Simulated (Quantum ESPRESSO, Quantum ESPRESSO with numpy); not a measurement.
## MgTe: band edges, effective masses and transport

Aim: where do the bands of MgTe have their extrema, how heavy are electrons and holes, and what Seebeck coefficient follows?

Method: DFT PBEsol, scalar-relativistic, plane waves, PseudoDojo norm-conserving pseudopotentials, in Quantum ESPRESSO 7.5.

This is a report of a sequence of runs, with most program output left out.

### 1. Starting point

Symmetry: P6_3mc, No. 186, hexagonal system. The conventional cell has a = 4.520 Å, b = 4.520 Å, c = 7.330 Å, α = 90.00°, β = 90.00°, γ = 120.00°. Nearest to Mg lie 4 Te at 2.74 to 2.82 Å. Nearest to Te lie 4 Mg at 2.74 to 2.82 Å. Farther neighbours and most contacts between anions are not listed.

### 2. A first look on a coarse mesh

A cheap first run: it tells metal from semiconductor and sets the mesh and the occupations of what follows.

probe.in reads:

```
&CONTROL
  calculation = 'scf'
  prefix      = 'x'
  outdir      = './tmp'
  pseudo_dir  = './pseudo'
  tprnfor     = .true.
  tstress     = .true.
  verbosity   = 'high'
/
&SYSTEM
  ibrav       = 0
  nat         = 4
  ntyp        = 2
  ecutwfc     = 84.0
  occupations = 'smearing'
  smearing    = 'gaussian'
  degauss     = 0.01
/
&ELECTRONS
  conv_thr         = 1.0d-07
  mixing_beta      = 0.7
  electron_maxstep = 100
/
ATOMIC_SPECIES
 Mg     24.3050  Mg.upf
 Te    127.6000  Te.upf
CELL_PARAMETERS angstrom
     4.520000000    0.000000000    0.000000000
    -2.260000000    3.914435000    0.000000000
     0.000000000    0.000000000    7.330000000
ATOMIC_POSITIONS crystal
 Mg     0.333333000   0.666667000   0.000000000
 Mg     0.666667000   0.333333000   0.500000000
 Te     0.333333000   0.666667000   0.385000000
 Te     0.666667000   0.333333000   0.885000000
K_POINTS automatic
 6 6 4 0 0 0
```

Launch:

```
OMP_NUM_THREADS=1 mpirun -n 4 pw.x -nk 4 -in probe.in > probe.out
```

It took 27 s on 4 MPI ranks of Arm Neoverse V2, shared host; peak memory 0.16 GiB.

This step gave:

| Property | Result |
| --- | --- |
| free energy | -8927.7987 eV |
| energy per atom | -2231.9497 eV |
| volume per atom | 32.42 Å³ |
| pressure | 1.138 GPa |
| gap on the ground-state mesh | 2.423 eV |

Force by atom:

| atom | x (eV/Å) | y (eV/Å) | z (eV/Å) | size |
| --- | --- | --- | --- | --- |
| Mg1 | 0.000 | 0.000 | 0.226 | 0.226 |
| Mg2 | 0.000 | 0.000 | 0.226 | 0.226 |
| Te3 | 0.000 | 0.000 | -0.226 | 0.226 |
| Te4 | 0.000 | 0.000 | -0.226 | 0.226 |

The cell starts compressed (1.1 GPa), and the mesh shows a gap of 2.42 eV.

### 3. Ground state

The self-consistent density of the unstrained cell, on which its band runs build.

scf.in, as its differences from probe.in of step 2:

```diff
@@ -7,3 +7,2 @@
   tstress     = .true.
-  verbosity   = 'high'
 /
@@ -14,8 +13,7 @@
   ecutwfc     = 84.0
-  occupations = 'smearing'
-  smearing    = 'gaussian'
-  degauss     = 0.01
+  occupations = 'fixed'
+  nbnd        = 28
 /
 &ELECTRONS
-  conv_thr         = 1.0d-07
+  conv_thr         = 1.0d-12
   mixing_beta      = 0.7
@@ -36,2 +34,2 @@
 K_POINTS automatic
- 6 6 4 0 0 0
+ 9 9 4 0 0 0
```

Launch:

```
OMP_NUM_THREADS=1 mpirun -n 4 pw.x -nk 4 -in scf.in > scf.out
```

The job ended after 60 s (4 MPI ranks; peak memory 0.18 GiB; 4 min of CPU time).

Numbers from this step:

| Quantity | Value |
| --- | --- |
| free energy | -8927.8005 eV |
| energy per atom | -2231.9501 eV |
| pressure | 1.150 GPa |

Force by atom:

| atom | x (eV/Å) | y (eV/Å) | z (eV/Å) | size |
| --- | --- | --- | --- | --- |
| Mg1 | 0.000 | 0.000 | 0.226 | 0.226 |
| Mg2 | 0.000 | 0.000 | 0.226 | 0.226 |
| Te3 | 0.000 | 0.000 | -0.226 | 0.226 |
| Te4 | 0.000 | 0.000 | -0.226 | 0.226 |

At this level the gap is 2.42 eV on the k-mesh of the self-consistent run, which can miss the band edges.

### 4. Band mesh and path

Transport needs the bands over the whole zone. They are solved at fixed density on 18×18×8 points, with empty bands.

nscf.in, as its differences from scf.in of step 3:

```diff
@@ -1,3 +1,4 @@
 &CONTROL
-  calculation = 'scf'
+  verbosity = 'high'
+  calculation = 'nscf'
   prefix      = 'x'
@@ -5,6 +6,5 @@
   pseudo_dir  = './pseudo'
-  tprnfor     = .true.
-  tstress     = .true.
 /
 &SYSTEM
+  nbnd = 36
   ibrav       = 0
@@ -14,5 +14,6 @@
   occupations = 'fixed'
-  nbnd        = 28
 /
 &ELECTRONS
+  diago_full_acc = .true.
+  diago_thr_init = 1.0d-9
   conv_thr         = 1.0d-12
@@ -34,2 +35,2 @@
 K_POINTS automatic
- 9 9 4 0 0 0
+ 18 18 8 0 0 0
```

Launch:

```
OMP_NUM_THREADS=1 mpirun -n 4 pw.x -nk 4 -in nscf.in > nscf.out
```

The job ended after 2.6 min (4 MPI ranks; peak memory 0.11 GiB; 10 min of CPU time).

This step gave:

* gap on the band mesh: 2.424 eV

### 5. Locating the extrema

An extremum need not lie on a mesh point. Small steps around each candidate give slope and curvature, and a Newton step moves towards the true extremum.

bands.in reads:

```
&CONTROL
  verbosity = 'high'
  calculation = 'bands'
  prefix      = 'x'
  outdir      = './tmp'
  pseudo_dir  = './pseudo'
/
&SYSTEM
  nbnd = 36
  ibrav       = 0
  nat         = 4
  ntyp        = 2
  ecutwfc     = 84.0
  occupations = 'fixed'
/
&ELECTRONS
  diago_full_acc = .true.
  diago_thr_init = 1.0d-9
  conv_thr         = 1.0d-12
  mixing_beta      = 0.7
  electron_maxstep = 100
/
ATOMIC_SPECIES
 Mg     24.3050  Mg.upf
 Te    127.6000  Te.upf
CELL_PARAMETERS angstrom
     4.520000000    0.000000000    0.000000000
    -2.260000000    3.914435000    0.000000000
     0.000000000    0.000000000    7.330000000
ATOMIC_POSITIONS crystal
 Mg     0.333333000   0.666667000   0.000000000
 Mg     0.666667000   0.333333000   0.500000000
 Te     0.333333000   0.666667000   0.385000000
 Te     0.666667000   0.333333000   0.885000000
K_POINTS crystal
 19
   0.000000000 -0.500000000  0.375000000 1
   0.032075014 -0.516037507  0.375000000 1
   0.000000000 -0.472222222  0.375000000 1
   0.000000000 -0.500000000  0.427015453 1
   0.022680460 -0.491698375  0.375000000 1
   0.022680460 -0.530982085  0.375000000 1
   0.022680460 -0.511340230  0.411780480 1
   0.022680460 -0.511340230  0.338219520 1
   0.000000000 -0.480358145  0.411780480 1
   0.000000000 -0.480358145  0.338219520 1
  -0.032075014 -0.483962493  0.375000000 1
   0.000000000 -0.527777778  0.375000000 1
   0.000000000 -0.500000000  0.322984547 1
  -0.022680460 -0.508301625  0.375000000 1
  -0.022680460 -0.469017915  0.375000000 1
  -0.022680460 -0.488659770  0.338219520 1
  -0.022680460 -0.488659770  0.411780480 1
   0.000000000 -0.519641855  0.338219520 1
   0.000000000 -0.519641855  0.411780480 1
```

Launch:

```
OMP_NUM_THREADS=1 mpirun -n 4 pw.x -nk 4 -in bands.in > bands.out
```

The job ended after 16 s (4 MPI ranks; peak memory 0.1 GiB).

### 6. Search between mesh points

bands.in reads:

```
&CONTROL
  verbosity = 'high'
  calculation = 'bands'
  prefix      = 'x'
  outdir      = './tmp'
  pseudo_dir  = './pseudo'
/
&SYSTEM
  nbnd = 36
  ibrav       = 0
  nat         = 4
  ntyp        = 2
  ecutwfc     = 84.0
  occupations = 'fixed'
/
&ELECTRONS
  diago_full_acc = .true.
  diago_thr_init = 1.0d-9
  conv_thr         = 1.0d-12
  mixing_beta      = 0.7
  electron_maxstep = 100
/
ATOMIC_SPECIES
 Mg     24.3050  Mg.upf
 Te    127.6000  Te.upf
CELL_PARAMETERS angstrom
     4.520000000    0.000000000    0.000000000
    -2.260000000    3.914435000    0.000000000
     0.000000000    0.000000000    7.330000000
ATOMIC_POSITIONS crystal
 Mg     0.333333000   0.666667000   0.000000000
 Mg     0.666667000   0.333333000   0.500000000
 Te     0.333333000   0.666667000   0.385000000
 Te     0.666667000   0.333333000   0.885000000
K_POINTS crystal
 19
   0.000000000 -0.500000000  0.352242659 1
   0.010691671 -0.505345836  0.352242659 1
   0.000000000 -0.490740741  0.352242659 1
   0.000000000 -0.500000000  0.369581144 1
   0.007560153 -0.497232792  0.352242659 1
   0.007560153 -0.510327362  0.352242659 1
   0.007560153 -0.503780077  0.364502819 1
   0.007560153 -0.503780077  0.339982499 1
   0.000000000 -0.493452715  0.364502819 1
   0.000000000 -0.493452715  0.339982499 1
  -0.010691671 -0.494654164  0.352242659 1
   0.000000000 -0.509259259  0.352242659 1
   0.000000000 -0.500000000  0.334904175 1
  -0.007560153 -0.502767208  0.352242659 1
  -0.007560153 -0.489672638  0.352242659 1
  -0.007560153 -0.496219923  0.339982499 1
  -0.007560153 -0.496219923  0.364502819 1
   0.000000000 -0.506547285  0.339982499 1
   0.000000000 -0.506547285  0.364502819 1
```

The job ended after 16 s (4 MPI ranks; peak memory 0.1 GiB).

### 7. Curvature at the band edges

The curvature is taken from levels at small steps around each extremum, in 13 directions and at two step lengths.

bands.in reads:

```
&CONTROL
  verbosity = 'high'
  calculation = 'bands'
  prefix      = 'x'
  outdir      = './tmp'
  pseudo_dir  = './pseudo'
/
&SYSTEM
  nbnd = 36
  ibrav       = 0
  nat         = 4
  ntyp        = 2
  ecutwfc     = 84.0
  occupations = 'fixed'
/
&ELECTRONS
  diago_full_acc = .true.
  diago_thr_init = 1.0d-9
  conv_thr         = 1.0d-12
  mixing_beta      = 0.7
  electron_maxstep = 100
/
ATOMIC_SPECIES
 Mg     24.3050  Mg.upf
 Te    127.6000  Te.upf
CELL_PARAMETERS angstrom
     4.520000000    0.000000000    0.000000000
    -2.260000000    3.914435000    0.000000000
     0.000000000    0.000000000    7.330000000
ATOMIC_POSITIONS crystal
 Mg     0.333333000   0.666667000   0.000000000
 Mg     0.666667000   0.333333000   0.500000000
 Te     0.333333000   0.666667000   0.385000000
 Te     0.666667000   0.333333000   0.885000000
K_POINTS crystal
 212
   0.000000000  0.000000000  0.000000000 1
   0.005755043 -0.002877521  0.000000000 1
   0.000000000  0.004984013  0.000000000 1
   0.000000000  0.000000000  0.009332846 1
   0.004069430  0.001489515  0.000000000 1
   0.004069430 -0.005558945  0.000000000 1
   0.004069430 -0.002034715  0.006599319 1
   0.004069430 -0.002034715 -0.006599319 1
      [... 204 more points cut here ...]
```

It took 3 min on 4 MPI ranks; peak memory 0.11 GiB.

This step gave:

* gap: 2.424 eV
* least direct gap at the extrema: 2.424 eV

Principal masses from central differences at 0.008 and 0.03 1/Å; none where several bands meet, where no mass tensor could be fitted or where the gap at the point is too small for a parabola; 0.04 and 0.08 1/Å away from Γ, extrapolated to zero step, since the plane-wave count jumps with k. Band extrema:

| band | point | k1 | k2 | k3 | valleys in the zone | degeneracy | E - E_VBM (eV) | direct gap there (eV) | m1 (m_e) | m2 (m_e) | m3 (m_e) | DOS mass of one valley (m_e) | conductivity mass (m_e) | non-parabolicity (1/eV) |
| --- | --- | --- | --- | --- | --- | --- | --- | --- | --- | --- | --- | --- | --- | --- |
| conduction | Γ | 0 | 0 | 0 | 1 | 1 | 2.424 | 2.424 | 0.153 | 0.175 | 0.175 | 0.168 | 0.167 | - |
| conduction | (0,-0.5,0.35) | 0 | -0.5 | 0.3524 | 6 | 1 | 2.892 | 3.692 | 0.258 | 0.288 | 1.2 | 0.447 | 0.367 | - |
| conduction | M | 0 | -0.5 | 0 | 3 | 1 | 2.949 | 3.561 | 0.165 | 0.986 | 0.992 | 0.544 | 0.371 | - |
| valence | Γ | 0 | 0 | 0 | 1 | 1 | 0 | 2.424 | 0.146 | 2.14 | 2.14 | 0.875 | 0.385 | - |

Cartesian directions of the cell. Directional masses, by row:

| band | point | branch from the edge | offset from the edge (eV) | m along 100 (m_e) | m along 010 (m_e) | m along 001 (m_e) | m along 110 (m_e) | m along 101 (m_e) | m along 011 (m_e) | m along 111 (m_e) |
| --- | --- | --- | --- | --- | --- | --- | --- | --- | --- | --- |
| conduction | Γ | 1 | 0 | 0.175 | 0.175 | 0.153 | 0.175 | 0.163 | 0.163 | 0.167 |
| conduction | (0,-0.5,0.35) | 1 | 0 | 0.288 | 1.2 | 0.258 | 0.465 | 0.272 | 0.425 | 0.367 |
| conduction | M | 1 | 0 | 0.165 | 0.986 | 0.992 | 0.283 | 0.283 | 0.989 | 0.371 |
| valence | Γ | 1 | 0 | 2.13 | 2.13 | 0.146 | 2.13 | 0.273 | 0.273 | 0.386 |

The refined gap is 2.424 eV, within a few meV of the value on the ground-state mesh. Spin–orbit coupling is left out, and with these heavy atoms it can move the edges and change the masses.

### 8. Boltzmann transport at constant relaxation time

Boltzmann transport with one relaxation time: doping only moves the chemical potential, and τ drops out of the Seebeck and Hall coefficients.

This step: DFT PBEsol, scalar-relativistic, plane waves, PseudoDojo norm-conserving pseudopotentials (Quantum ESPRESSO with numpy post-processing).

Numbers from this step:

* hole density-of-states mass at 300 K: 1.03 m_e, all valleys
* electron density-of-states mass at 300 K: 0.167 m_e, all valleys; rough where light
* gap used: 2.424 eV

Rigid bands, constant relaxation time; rows that the mesh does not resolve are left out; y agrees with x. Transport, by row, the first 40 of 47 rows:

| T (K) | doping (cm^-3, + holes) | mu - E_VBM (eV) | S x (uV/K) | S z (uV/K) | sigma/tau x (1/(Ω m s)) | sigma/tau z (1/(Ω m s)) | kappa_e/tau x (W/(m K s)) | kappa_e/tau z (W/(m K s)) | S² sigma/tau x (W/(m K² s)) | S² sigma/tau z (W/(m K² s)) | R_H, B along z (cm³/C) | Lorenz number (1e-8 V²/K²) | conductivity mass (m_e) | minority/majority carriers | mean S with tau ~ 1/DOS (uV/K) |
| --- | --- | --- | --- | --- | --- | --- | --- | --- | --- | --- | --- | --- | --- | --- | --- |
| 300 | -1.00e21 | 3.038 | -62.2 | -33.2 | 7.85e19 | 6.97e19 | 5.60e14 | 4.73e14 | 3.04e11 | 7.67e10 | -0.00527 | 2.34 | 0.373 | 2.40e-53 | -16.1 |
| 300 | -3.00e20 | 2.929 | -73.7 | -74.1 | 2.70e19 | 3.05e19 | 2.34e14 | 2.25e14 | 1.47e11 | 1.68e11 | -0.0209 | 2.73 | 0.3 | 5.50e-51 | 53 |
| 300 | -1.00e20 | 2.804 | -38 | -35.3 | 1.12e19 | 1.17e19 | 9.25e13 | 9.92e13 | 1.62e10 | 1.46e10 | -0.0627 | 2.77 | 0.247 | 2.10e-48 | 14.8 |
| 300 | -3.00e19 | 2.614 | -55.8 | -52.5 | 3.97e18 | 4.54e18 | 2.76e13 | 3.13e13 | 1.24e10 | 1.25e10 | -0.209 | 2.31 | 0.203 | 1.10e-44 | -29.6 |
| 300 | -1.00e19 | 2.515 | -102.5 | -100.3 | 1.44e18 | 1.71e18 | 9.20e12 | 1.07e13 | 1.51e10 | 1.72e10 | -0.623 | 2.12 | 0.185 | 1.50e-42 | -68 |
| 300 | -1.00e18 | 2.415 | -265.8 | -264.3 | 1.51e17 | 1.81e17 | 8.65e11 | 1.02e12 | 1.06e10 | 1.27e10 | -6.27 | 1.9 | 0.175 | 7.10e-40 | -215.5 |
| 300 | -1.00e17 | 2.351 | -459.6 | -458 | 1.52e16 | 1.83e16 | 8.52e10 | 1.01e11 | 3.20e9 | 3.84e9 | -62.8 | 1.86 | 0.174 | 8.50e-38 | -406.6 |
| 300 | 1.00e17 | 0.1438 | 719.6 | 672.9 | 1.33e15 | 9.91e15 | 9.40e9 | 4.56e10 | 6.89e8 | 4.49e9 | 65.4 | 1.71 | 0.673 | 8.60e-38 | 626.2 |
| 300 | 1.00e18 | 0.084 | 521.5 | 474.8 | 1.33e16 | 9.88e16 | 9.42e10 | 4.56e11 | 3.62e9 | 2.23e10 | 6.54 | 1.71 | 0.674 | 8.50e-40 | 428.2 |
| 300 | 3.00e18 | 0.055 | 427.6 | 380.9 | 4.00e16 | 2.94e17 | 2.84e11 | 1.37e12 | 7.31e9 | 4.27e10 | 2.18 | 1.72 | 0.678 | 9.30e-41 | 334.4 |
| 300 | 1.00e19 | 0.0217 | 326.4 | 279.6 | 1.34e17 | 9.59e17 | 9.62e11 | 4.55e12 | 1.42e10 | 7.50e10 | 0.655 | 1.76 | 0.69 | 7.70e-42 | 233.6 |
| 300 | 3.00e19 | -0.0125 | 239 | 191.7 | 4.03e17 | 2.70e18 | 3.01e12 | 1.35e13 | 2.30e10 | 9.93e10 | 0.22 | 1.86 | 0.723 | 6.80e-43 | 146.5 |
| 300 | 1.00e20 | -0.0618 | 160.8 | 109.4 | 1.36e18 | 7.49e18 | 1.11e13 | 4.31e13 | 3.50e10 | 8.96e10 | 0.0687 | 2.13 | 0.829 | 3.00e-44 | 64 |
| 300 | 3.00e20 | -0.1268 | 123.5 | 63.3 | 4.24e18 | 1.56e19 | 3.56e13 | 1.08e14 | 6.46e10 | 6.27e10 | 0.0279 | 2.47 | 1.05 | 8.20e-46 | 9.6 |
| 300 | 1.00e21 | -0.2207 | 86.2 | 49.7 | 1.60e19 | 3.10e19 | 1.14e14 | 2.31e14 | 1.19e11 | 7.64e10 | 0.0113 | 2.43 | 1.34 | 6.50e-48 | 22.2 |
| 600 | -1.00e21 | 3.022 | -108.6 | -74.4 | 7.79e19 | 6.44e19 | 1.10e15 | 8.58e14 | 9.18e11 | 3.56e11 | -0.00525 | 2.31 | 0.384 | 4.00e-27 | 8 |
| 600 | -3.00e20 | 2.892 | -132.2 | -112.5 | 2.66e19 | 2.69e19 | 5.19e14 | 4.31e14 | 4.65e11 | 3.40e11 | -0.0202 | 3.06 | 0.317 | 1.70e-25 | 57.5 |
| 600 | -1.00e20 | 2.764 | -104.4 | -95.5 | 1.08e19 | 1.14e19 | 2.35e14 | 2.29e14 | 1.17e11 | 1.04e11 | -0.0633 | 3.54 | 0.257 | 5.90e-24 | 4.6 |
| 600 | -3.00e19 | 2.597 | -114.8 | -108 | 3.82e18 | 4.31e18 | 5.98e13 | 6.38e13 | 5.04e10 | 5.02e10 | -0.21 | 2.56 | 0.212 | 4.90e-22 | -59.6 |
| 600 | -1.00e19 | 2.489 | -178.2 | -172.7 | 1.36e18 | 1.58e18 | 1.81e13 | 1.99e13 | 4.33e10 | 4.73e10 | -0.628 | 2.17 | 0.196 | 1.20e-20 | -124.9 |
| 600 | -3.00e18 | 2.405 | -269.5 | -264.6 | 4.21e17 | 4.94e17 | 5.23e12 | 5.79e12 | 3.05e10 | 3.46e10 | -2.09 | 2.03 | 0.19 | 2.00e-19 | -213.5 |
| 600 | -1.00e18 | 2.342 | -360.3 | -355.7 | 1.41e17 | 1.67e17 | 1.72e12 | 1.91e12 | 1.84e10 | 2.11e10 | -6.28 | 1.98 | 0.188 | 2.10e-18 | -303.1 |
| 600 | -1.00e17 | 2.22 | -557 | -552.4 | 1.42e16 | 1.68e16 | 1.71e11 | 1.90e11 | 4.40e9 | 5.11e9 | -62.8 | 1.96 | 0.187 | 2.20e-16 | -499 |
| 600 | 1.00e17 | 0.3554 | 873.3 | 783.8 | 1.44e15 | 6.19e15 | 2.49e10 | 6.59e10 | 1.10e9 | 3.80e9 | 86.2 | 2.13 | 0.932 | 2.20e-16 | 721.6 |
| 600 | 1.00e18 | 0.2362 | 675 | 585.5 | 1.44e16 | 6.18e16 | 2.49e11 | 6.59e11 | 6.57e9 | 2.12e10 | 8.62 | 2.13 | 0.932 | 2.20e-18 | 523.3 |
| 600 | 3.00e18 | 0.1792 | 580.7 | 491.2 | 4.33e16 | 1.85e17 | 7.47e11 | 1.98e12 | 1.46e10 | 4.46e10 | 2.88 | 2.13 | 0.934 | 2.40e-19 | 428.9 |
| 600 | 1.00e19 | 0.1159 | 478.1 | 388.7 | 1.44e17 | 6.09e17 | 2.49e12 | 6.57e12 | 3.30e10 | 9.21e10 | 0.867 | 2.14 | 0.941 | 2.10e-20 | 326.1 |
| 600 | 3.00e19 | 0.0563 | 386.8 | 297.6 | 4.35e17 | 1.77e18 | 7.45e12 | 1.95e13 | 6.51e10 | 1.57e11 | 0.292 | 2.17 | 0.961 | 2.30e-21 | 234.2 |
| 600 | 1.00e20 | -0.0148 | 293.4 | 205.7 | 1.47e18 | 5.34e18 | 2.46e13 | 6.30e13 | 1.27e11 | 2.26e11 | 0.0908 | 2.26 | 1.02 | 1.70e-22 | 139.6 |
| 600 | 3.00e20 | -0.092 | 220 | 139.9 | 4.56e18 | 1.29e19 | 7.10e13 | 1.71e14 | 2.21e11 | 2.53e11 | 0.0327 | 2.37 | 1.15 | 1.30e-23 | 69.5 |
| 600 | 1.00e21 | -0.2013 | 147.9 | 98.2 | 1.64e19 | 3.01e19 | 2.24e14 | 4.39e14 | 3.58e11 | 2.90e11 | 0.0107 | 2.35 | 1.34 | 4.60e-25 | 41.6 |
| 900 | -1.00e21 | 2.995 | -143.5 | -110 | 7.64e19 | 5.96e19 | 1.56e15 | 1.21e15 | 1.57e12 | 7.21e11 | -0.00525 | 2.27 | 0.398 | 3.90e-18 | 26.6 |
| 900 | -3.00e20 | 2.842 | -180.6 | -147.9 | 2.58e19 | 2.40e19 | 7.58e14 | 6.04e14 | 8.41e11 | 5.25e11 | -0.0198 | 3.11 | 0.335 | 9.50e-17 | 31.4 |
| 900 | -1.00e20 | 2.704 | -180.9 | -155 | 1.01e19 | 1.02e19 | 3.69e14 | 3.15e14 | 3.29e11 | 2.46e11 | -0.0632 | 3.85 | 0.278 | 1.70e-15 | -22.2 |
| 900 | -3.00e19 | 2.552 | -202.4 | -183.4 | 3.49e18 | 3.80e18 | 1.18e14 | 1.07e14 | 1.43e11 | 1.28e11 | -0.213 | 3.52 | 0.235 | 4.00e-14 | -93.3 |
| 900 | -1.00e19 | 2.436 | -265.2 | -249.5 | 1.24e18 | 1.39e18 | 3.75e13 | 3.49e13 | 8.73e10 | 8.65e10 | -0.64 | 3.15 | 0.218 | 5.30e-13 | -170.7 |
| 900 | -3.00e18 | 2.329 | -357 | -342.6 | 3.82e17 | 4.32e17 | 1.09e13 | 1.03e13 | 4.86e10 | 5.07e10 | -2.13 | 2.99 | 0.212 | 7.00e-12 | -266.6 |
| 900 | -1.00e18 | 2.24 | -448.2 | -434.2 | 1.28e17 | 1.46e17 | 3.61e12 | 3.42e12 | 2.57e10 | 2.74e10 | -6.39 | 2.94 | 0.21 | 6.70e-11 | -358.8 |
| 900 | -1.00e17 | 2.059 | -645 | -631.2 | 1.29e16 | 1.46e16 | 3.60e11 | 3.41e11 | 5.35e9 | 5.83e9 | -63.9 | 2.92 | 0.21 | 6.80e-9 | -556 |
| 900 | 1.00e17 | 0.6012 | 959.7 | 870.7 | 1.55e15 | 4.32e15 | 3.51e10 | 8.15e10 | 1.43e9 | 3.27e9 | 95.3 | 2.27 | 1.14 | 6.80e-9 | 792.8 |

Mean of the diagonal. The Seebeck coefficient by p-type doping:

| p-type doping (cm^-3) | 300 K (μV/K) | 600 K (μV/K) | 900 K (μV/K) |
| --- | --- | --- | --- |
| 1.0e17 | 704 | 843 | 930 |
| 1.0e18 | 506 | 645 | 732 |
| 3.0e18 | 412 | 551 | 637 |
| 1.0e19 | 311 | 448 | 534 |
| 3.0e19 | 223 | 357 | 441 |
| 1.0e20 | 144 | 264 | 342 |
| 3.0e20 | 103 | 193 | 258 |
| 1.0e21 | 74 | 131 | 179 |

The density of states has structure finer than the step of the table below, so its rows give means over 0.2 eV, whole bins alone (the curve runs from -1.5 to 3.92 eV). Peaks (eV: height): -0.72: 8.77, 3.78: 4.95.

Table of density of states by energy, zero at the valence-band maximum; means over each step:

energy (eV), density of states (states/eV/cell) and a bar:
```
     -1.4       4.17 ##################
     -1.2       4.83 #####################
     -1.0       5.25 #######################
     -0.8       6.90 ##############################
     -0.6       5.16 ######################
     -0.4       2.65 ############
     -0.2       1.17 #####
      0.0       0.11 
      0.2       0.00 
      0.4       0.00 
      0.6       0.00 
      0.8       0.00 
      1.0       0.00 
      1.2       0.00 
      1.4       0.00 
      1.6       0.00 
      1.8       0.00 
      2.0       0.00 
      2.2       0.00 
      2.4       0.00 
      2.6       0.03 
      2.8       0.08 
      3.0       0.93 ####
      3.2       1.87 ########
      3.4       2.71 ############
      3.6       3.86 #################
      3.8       4.41 ###################
```

Settings: bands on 18×18×8 points, 1204 star functions (5 a point), sums on 99×99×55; no shift of the gap.

The thermal density-of-states mass of electrons, 0.17 mₑ, agrees with 0.17 mₑ from the curvature and the valley count.

### 9. Outcome

| Item | Value |
| --- | --- |
| gap | 2.424 eV, direct |
| valence-band maximum | Γ |
| conduction-band minimum | Γ |
| electron masses (mₑ) | 0.153, 0.175, 0.175 |
| hole masses (mₑ) | 0.146, 2.14, 2.14 |
| Seebeck coefficient at 300 K, n-type 1e19 cm⁻³ (x, y, z) | -102, -102, -100 µV/K |
| Seebeck coefficient at 300 K, p-type 1e19 cm⁻³ (x, y, z) | 326, 326, 280 µV/K |

In words: MgTe has a direct gap of 2.42 eV at this level, from Γ to Γ, with conductivity masses of 0.17 mₑ (from the curvature) for electrons and 0.39 mₑ for holes. The conduction valley is nearly isotropic. At 1e20 cm⁻³ and 300 K the power factor over τ is larger for holes, by a factor of 3.4; equal relaxation times are assumed, which favours heavy bands. Between 1e17 and 1e18 cm⁻³ the Seebeck coefficient of holes falls by 198 µV/K, the (k/e) ln 10 = 198 µV/K a decade of a non-degenerate gas. Semilocal functionals usually give gaps that are too small, and light masses that are too light along with them. Spin–orbit coupling is left out, which can shift and split bands of the heavier elements.

[Launcher and loader lines and one remark on files are left out of these logs.]

[Logs are printed without paths, hosts, clocks, repeated set-up lines and the standing remarks that a program may print on its own settings, such as how far it seeks lower states.]

[Hosts, paths, dates, database ids (printed as entryN), source tags and the programs' standing remarks are cut or masked in the printed files.]
